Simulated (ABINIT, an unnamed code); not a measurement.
## RbCl (Pm-3m): from Born charge to LO-TO splitting

Wanted: the LO mode of RbCl (Pm-3m) from the TO mode and the field response.

Main program and level: ABINIT 10.8.3; DFT LDA, scalar-relativistic, plane waves, PseudoDojo norm-conserving pseudopotentials.

## 1. Set-up

Symmetry: Pm-3m, No. 221, cubic system. Conventional cell: a = 3.785 Å, b = 3.785 Å, c = 3.785 Å, α = 90.00°, β = 90.00°, γ = 90.00°. Nearest to Rb lie 8 Cl at 3.28 Å. Cl has 8 Rb at 3.28 Å nearest. Farther neighbours and most contacts between anions are not listed.

As a file:

```xyz
2
Lattice="3.7854 0.0000 0.0000 0.0000 3.7854 0.0000 0.0000 0.0000 3.7854" Properties=species:S:1:pos:R:3 pbc="T T T"
Rb    0.0000    0.0000    0.0000
Cl    1.8927    1.8927    1.8927
```

This is the cell after its relaxation at this level of theory, not the database cell from which that began.

## 2. What the response run gave

A linear-response run on the relaxed cell, with the response to an electric field; only its zone-centre results are used. Cutoff 24 Ha, k mesh 6×6×6 with shifts.

Numbers of over 12 decimals in the logs are rounded to 6 here.

Log:

```text
[banners, grids, parts of the stress and lines that vanish by symmetry left out]
- input  file    -> dfpt_gamma.abi
- output file    -> dfpt_gamma.abo
- root for input  files -> dfpt_gammai
[...]
DATASET    1 : space group Pm -3 m (#221); Bravais cP (primitive cubic)
[...]
nfft =       32768          nkpt =         108
[...]
DATASET    2 : space group Pm -3 m (#221); Bravais cP (primitive cubic)
[...]
nfft =       32768          nkpt =         108
[...]
== DATASET  1 ==================================================================
[...]
cutoff_energies: {ecut:  24.0, pawecutdg:  -1.0, }
[...]
- 17.00000   7.00000  180309                  znucl, zion, pspdat
[...]
Perturbation : derivative vs k along direction   1
[...]
-ETOT  1  -12.017994079974     -1.202E+01 5.912E-01 0.000E+00
 ETOT  2  -12.047443755861     -2.945E-02 4.460E-03 0.000E+00
 ETOT  3  -12.047690595065     -2.468E-04 1.641E-05 0.000E+00
 ETOT  4  -12.047693145871     -2.551E-06 1.015E-07 0.000E+00
 ETOT  5  -12.047693174422     -2.855E-08 2.985E-09 0.000E+00
[...]
At SCF step   12   max residual=  1.00E-20 < tolwfr=  1.00E-20 =>converged.
[...]
Perturbation : derivative vs k along direction   2
[...]
-ETOT  1  -12.017621951287     -1.202E+01 3.388E-01 0.000E+00
[...]
At SCF step   12   max residual=  1.00E-20 < tolwfr=  1.00E-20 =>converged.
[...]
Perturbation : derivative vs k along direction   3
[...]
-ETOT  1  -12.017994083897     -1.202E+01 5.913E-01 0.000E+00
[...]
At SCF step   12   max residual=  1.00E-20 < tolwfr=  1.00E-20 =>converged.
[...]
1        1       0.8850575456    0.0000000000
     1        2       0.0000000000    0.0000000000
     1        3       0.0000000000    0.0000000000
     2        1       0.0000000000    0.0000000000
     2        2       0.8850575456   -0.0000000000
     2        3       0.0000000000    0.0000000000
     3        1       0.0000000000    0.0000000000
     3        2       0.0000000000    0.0000000000
     3        3       0.8850575456   -0.0000000000
[...]
== DATASET  2 ==================================================================
[...]
cutoff_energies: {ecut:  24.0, pawecutdg:  -1.0, }
[...]
Perturbation : displacement of atom   1   along direction   1
[...]
-ETOT  1   1.091019     -9.664E+02 3.790E+00 4.088E+01
[...]
At SCF step   10       vres2   =  6.32E-14 < tolvrs=  1.00E-10 =>converged.
[...]
At SCF step    8       vres2   =  2.07E-11 < tolvrs=  1.00E-10 =>converged.
[...]
-ETOT  1  0.927110     -1.695E+01 7.597E-01 1.241E+03
[...]
ETOT  7  0.167550     -8.582E-11 1.047E-12 1.178E-09
 ETOT  8  0.167550     -1.425E-12 1.741E-14 1.621E-11
 At SCF step    8       vres2   =  1.62E-11 < tolvrs=  1.00E-10 =>converged.
[...]
Dielectric tensor, in cartesian coordinates,
[...]
1    4   1    4         2.9024804982        -0.0000000000
   1    4   2    4        -0.0000000000        -0.0000000000
   1    4   3    4        -0.0000000000        -0.0000000000
   2    4   1    4        -0.0000000000        -0.0000000000
   2    4   2    4         2.9024804982        -0.0000000000
   2    4   3    4        -0.0000000000        -0.0000000000
   3    4   1    4        -0.0000000000        -0.0000000000
   3    4   2    4        -0.0000000000        -0.0000000000
   3    4   3    4         2.9024804982        -0.0000000000
  Effective charges, in cartesian coordinates,
[...]
1    1   1    4         1.2342601738         0.0000000000
   2    1   1    4         0.0000000000         0.0000000000
   3    1   1    4         0.0000000000         0.0000000000
   1    2   1    4        -1.2331124514         0.0000000000
   2    2   1    4         0.0000000000         0.0000000000
[...]
Effective charges, in cartesian coordinates,
[...]
Rigid-atom elastic tensor , in cartesian coordinates,
[...]
Rigid-atom proper piezoelectric tensor, in cartesian coordinates,
[...]
2    4   2    6         0.0000000000         0.0000000000
   2    4   3    6         0.0000000000         0.0000000000
   3    4   1    5         0.0000000000         0.0000000000
   3    4   2    5         0.0000000000         0.0000000000
   3    4   3    5         0.0000000000         0.0000000000
   3    4   1    6         0.0000000000         0.0000000000
   3    4   2    6         0.0000000000         0.0000000000
   3    4   3    6         0.0000000000         0.0000000000
  Phonon wavevector (reduced coordinates) :  0.00000  0.00000  0.00000
 Phonon energies in Hartree :
[...]
Phonon frequencies in cm-1    :
- -5.255056E-01 -5.255055E-01 -5.255053E-01  1.201043E+02  1.201043E+02
-  1.201043E+02
  Phonon at Gamma, with non-analyticity in the
[...]
Phonon energies in Hartree :
[...]
Phonon frequencies in cm-1    :
- -5.255056E-01 -5.255055E-01 -5.242822E-01  1.201043E+02  1.201043E+02
-  1.827585E+02
  Phonon at Gamma, with non-analyticity in the
[...]
Phonon energies in Hartree :
[...]
Phonon frequencies in cm-1    :
- -5.255056E-01 -5.255053E-01 -5.242824E-01  1.201043E+02  1.201043E+02
-  1.827585E+02
  Phonon at Gamma, with non-analyticity in the
[...]
Phonon energies in Hartree :
[...]
Phonon frequencies in cm-1    :
- -5.255055E-01 -5.255053E-01 -5.242825E-01  1.201043E+02  1.201043E+02
-  1.827585E+02
[...]
fcart2     0.0000000000E+00  0.0000000000E+00  0.0000000000E+00
           strten2     0.0000000000E+00  0.0000000000E+00  0.0000000000E+00
================================================================================
```

```csv
quantity,value
cell volume Ω (Å³),54.243
mass of Rb (u),85.468
mass of Cl (u),35.450
"Born charge of Rb, raw (e)",1.234
"Born charge of Cl, raw (e)",-1.233
ε∞,2.902
ω(TO) after the sum rule (cm⁻¹),120.1
```

## 3. The calculation

The charges must sum to zero over the cell; taking off their mean, 0.001 e, leaves Z* = 1.234 e on Rb. In the polar mode Rb moves against Cl, so the reduced mass is μ = 85.47 × 35.45 / 120.92 = 25.057 u.

A longitudinal wave builds up a field that adds to the restoring force: ω(LO)² = ω(TO)² + 4π Z*² / (μ Ω ε∞), in Hartree atomic units. With μ = 45676 electron masses and Ω = 366.05 bohr³ the second term is 3.9412e-07 Ha², or 18984 cm⁻² (1 Ha = 219474.6 cm⁻¹).

So ω(LO) = √(14426 + 18984) = 182.8 cm⁻¹, and by the Lyddane-Sachs-Teller relation ε₀ = ε∞ (ω(LO)/ω(TO))² = 6.72.

## 4. Check against the program

The analysis program adds the same non-analytic term to the full matrix.

Log:

```text
[banners, grids, parts of the stress and lines that vanish by symmetry left out]
-outvars_anaddb: echo values of input variables ----------------------

 Flags :
[...]
Dielectric Tensor and Effective Charges
[...]
Effective charge tensors after
[...]
Phonon wavevector (reduced coordinates) :  0.00000  0.00000  0.00000
 Phonon energies in Hartree :
[...]
Phonon energies in meV     :
-  0.000000E+00  0.000000E+00  0.000000E+00  1.489136E+01  1.489136E+01
-  1.489136E+01
 Phonon frequencies in cm-1    :
-  0.000000E+00  0.000000E+00  0.000000E+00  1.201070E+02  1.201070E+02
-  1.201070E+02
 Phonon frequencies in Thz     :
-  0.000000E+00  0.000000E+00  0.000000E+00  3.600716E+00  3.600716E+00
-  3.600716E+00
 Phonon energies in Kelvin  :
-  0.000000E+00  0.000000E+00  0.000000E+00  1.728071E+02  1.728071E+02
-  1.728071E+02
[...]
-  1  0.00000000E+00  0.00000000E+00  2.12995258E-03
-     0.00000000E+00  0.00000000E+00  0.00000000E+00
-  2  0.00000000E+00  0.00000000E+00  2.12995338E-03
-     0.00000000E+00  0.00000000E+00  0.00000000E+00
[...]
-  1  0.00000000E+00  2.12995258E-03  0.00000000E+00
-     0.00000000E+00  0.00000000E+00  0.00000000E+00
-  2  0.00000000E+00  2.12995338E-03  0.00000000E+00
-     0.00000000E+00  0.00000000E+00  0.00000000E+00
[...]
-  1  2.12995258E-03  0.00000000E+00  0.00000000E+00
-     0.00000000E+00  0.00000000E+00  0.00000000E+00
-  2  2.12995338E-03  0.00000000E+00  0.00000000E+00
-     0.00000000E+00  0.00000000E+00  0.00000000E+00
[...]
-  1  0.00000000E+00  0.00000000E+00 -1.37180851E-03
-     0.00000000E+00  0.00000000E+00  0.00000000E+00
-  2  0.00000000E+00  0.00000000E+00  3.30709399E-03
-     0.00000000E+00  0.00000000E+00  0.00000000E+00
[...]
-  1  0.00000000E+00  1.37180851E-03  0.00000000E+00
-     0.00000000E+00  0.00000000E+00  0.00000000E+00
-  2  0.00000000E+00 -3.30709399E-03  0.00000000E+00
-     0.00000000E+00  0.00000000E+00  0.00000000E+00
[...]
-  1  1.37180851E-03  0.00000000E+00  0.00000000E+00
-     0.00000000E+00  0.00000000E+00  0.00000000E+00
-  2 -3.30709399E-03  0.00000000E+00  0.00000000E+00
-     0.00000000E+00  0.00000000E+00  0.00000000E+00
[...]
-     1          0.000000    -0.000000    -0.000000     0.000000
-     2         -0.000000    -0.000000     0.000000     0.000000
-     3         -0.000000     0.000000    -0.000000     0.000000
-     4          0.000000     0.000009    -1.612227     1.612227
-     5          0.000001     1.612227     0.000009     1.612227
-     6          1.612227    -0.000001    -0.000000     1.612227
[...]
-   1     Real    0.0000E+00  0.0000E+00  0.0000E+00  0.0000E+00  0.0000E+00  0.0000E+00  0.0000E+00
[...]
-  5.479613E+00
 Phonon energies in Kelvin  :
-  0.000000E+00  0.000000E+00  0.000000E+00  1.728071E+02  1.728071E+02
-  2.629800E+02
[...]
-  1  0.00000000E+00  0.00000000E+00  2.12995258E-03
-     0.00000000E+00  0.00000000E+00  0.00000000E+00
-  2  0.00000000E+00  0.00000000E+00  2.12995338E-03
-     0.00000000E+00  0.00000000E+00  0.00000000E+00
[...]
Phonon at Gamma, with non-analyticity in the
[...]
Phonon energies in Hartree :
[...]
Phonon energies in meV     :
-  0.000000E+00  0.000000E+00  0.000000E+00  1.489136E+01  1.489136E+01
-  2.266186E+01
 Phonon frequencies in cm-1    :
-  0.000000E+00  0.000000E+00  0.000000E+00  1.201070E+02  1.201070E+02
-  1.827802E+02
 Phonon frequencies in Thz     :
-  0.000000E+00  0.000000E+00  0.000000E+00  3.600716E+00  3.600716E+00
-  5.479613E+00
 Phonon energies in Kelvin  :
-  0.000000E+00  0.000000E+00  0.000000E+00  1.728071E+02  1.728071E+02
-  2.629800E+02
[...]
Phonon at Gamma, with non-analyticity in the
[...]
Phonon energies in Hartree :
[...]
Phonon energies in meV     :
-  0.000000E+00  0.000000E+00  0.000000E+00  1.489136E+01  1.489136E+01
-  2.266186E+01
 Phonon frequencies in cm-1    :
-  0.000000E+00  0.000000E+00  0.000000E+00  1.201070E+02  1.201070E+02
-  1.827802E+02
 Phonon frequencies in Thz     :
-  0.000000E+00  0.000000E+00  0.000000E+00  3.600716E+00  3.600716E+00
-  5.479613E+00
 Phonon energies in Kelvin  :
-  0.000000E+00  0.000000E+00  0.000000E+00  1.728071E+02  1.728071E+02
-  2.629800E+02
[...]
-  1  6.55079225E-07 -2.12995161E-03 -1.96589853E-06
-     0.00000000E+00  0.00000000E+00  0.00000000E+00
-  2  6.55232430E-07 -2.12995227E-03 -1.96574632E-06
-     0.00000000E+00  0.00000000E+00  0.00000000E+00
[...]
-  1  2.12995246E-03  6.54717079E-07  4.89878160E-07
-     0.00000000E+00  0.00000000E+00  0.00000000E+00
-  2  2.12995312E-03  6.54564382E-07  4.89725401E-07
-     0.00000000E+00  0.00000000E+00  0.00000000E+00
[...]
-  1  1.51208921E-04  8.85530907E-04 -1.03673983E-03
-     0.00000000E+00  0.00000000E+00  0.00000000E+00
-  2 -3.64527635E-04 -2.13479791E-03  2.49932554E-03
-     0.00000000E+00  0.00000000E+00  0.00000000E+00
[...]
-  1  1.10982353E-03 -6.85862530E-04 -4.23960997E-04
-     0.00000000E+00  0.00000000E+00  0.00000000E+00
-  2 -2.67551242E-03  1.65344640E-03  1.02206602E-03
-     0.00000000E+00  0.00000000E+00  0.00000000E+00
[...]
Direction                     Dielectric constant
[...]
Elastic Tensor (clamped ion) (unit:10^2GP):
[...]
Elastic Tensor (relaxed ion) (unit:10^2GP):
[...]
0.0000000  -0.0000000   0.0000000   0.0000000   7.4257639  -0.0000000
  -0.0000000  -0.0000000   0.0000000  -0.0000000  -0.0000000   7.4257620
-
```

| quantity | by hand | program |
| --- | --- | --- |
| ω(LO) (cm⁻¹) | 182.8 | 182.8 |
| ε₀ | 6.72 | 6.72 |

## 5. What came out

```json
{
  "TO mode": "120.1 cm⁻¹",
  "LO mode": "182.8 cm⁻¹",
  "static dielectric constant": "6.722"
}
```

In words: The LO mode of RbCl (Pm-3m) lies at 183 cm⁻¹, 63 cm⁻¹ above the TO mode; the formula meets the program within 0.1 cm⁻¹, as it must for a cubic crystal with one polar mode. ω(LO)² − ω(TO)² goes with Z*²/ε∞: an error of 5 % in ε∞ would move the LO mode by 2.5 cm⁻¹, and semilocal functionals tend to overestimate ε∞. These are harmonic values at zero temperature, at the volume of this functional, for the structure held cubic; stability elsewhere in the zone is no part of this calculation.

Measured cost of this study's runs, whether or not they are used above (ABINIT, LDA, RbCl, 2 atoms, k-mesh 6×6×6, cutoff 24 Ha), on shared hosts:

| run | hardware | wall time |
| --- | --- | --- |
| single point | 2 MPI ranks of Arm Neoverse N1 | 6.4 s |
| zone-centre linear response | 2 MPI ranks of Arm Neoverse N1 | 3 min |
| zone-centre analysis | 1 thread of Arm Neoverse N1 | 0.54 s |

Each time is that of one step. Some steps read the files of earlier runs, which need not all be listed here.

[Host names and launcher messages were left out of these logs when they were recorded.]

[Logs are printed without paths, hosts, clocks, repeated set-up lines and the standing remarks that a program may print on its own settings, such as how far it seeks lower states.]

[Hosts, paths, dates, database ids (printed as entryN), source tags and the programs' standing remarks are cut or masked in the printed files.]
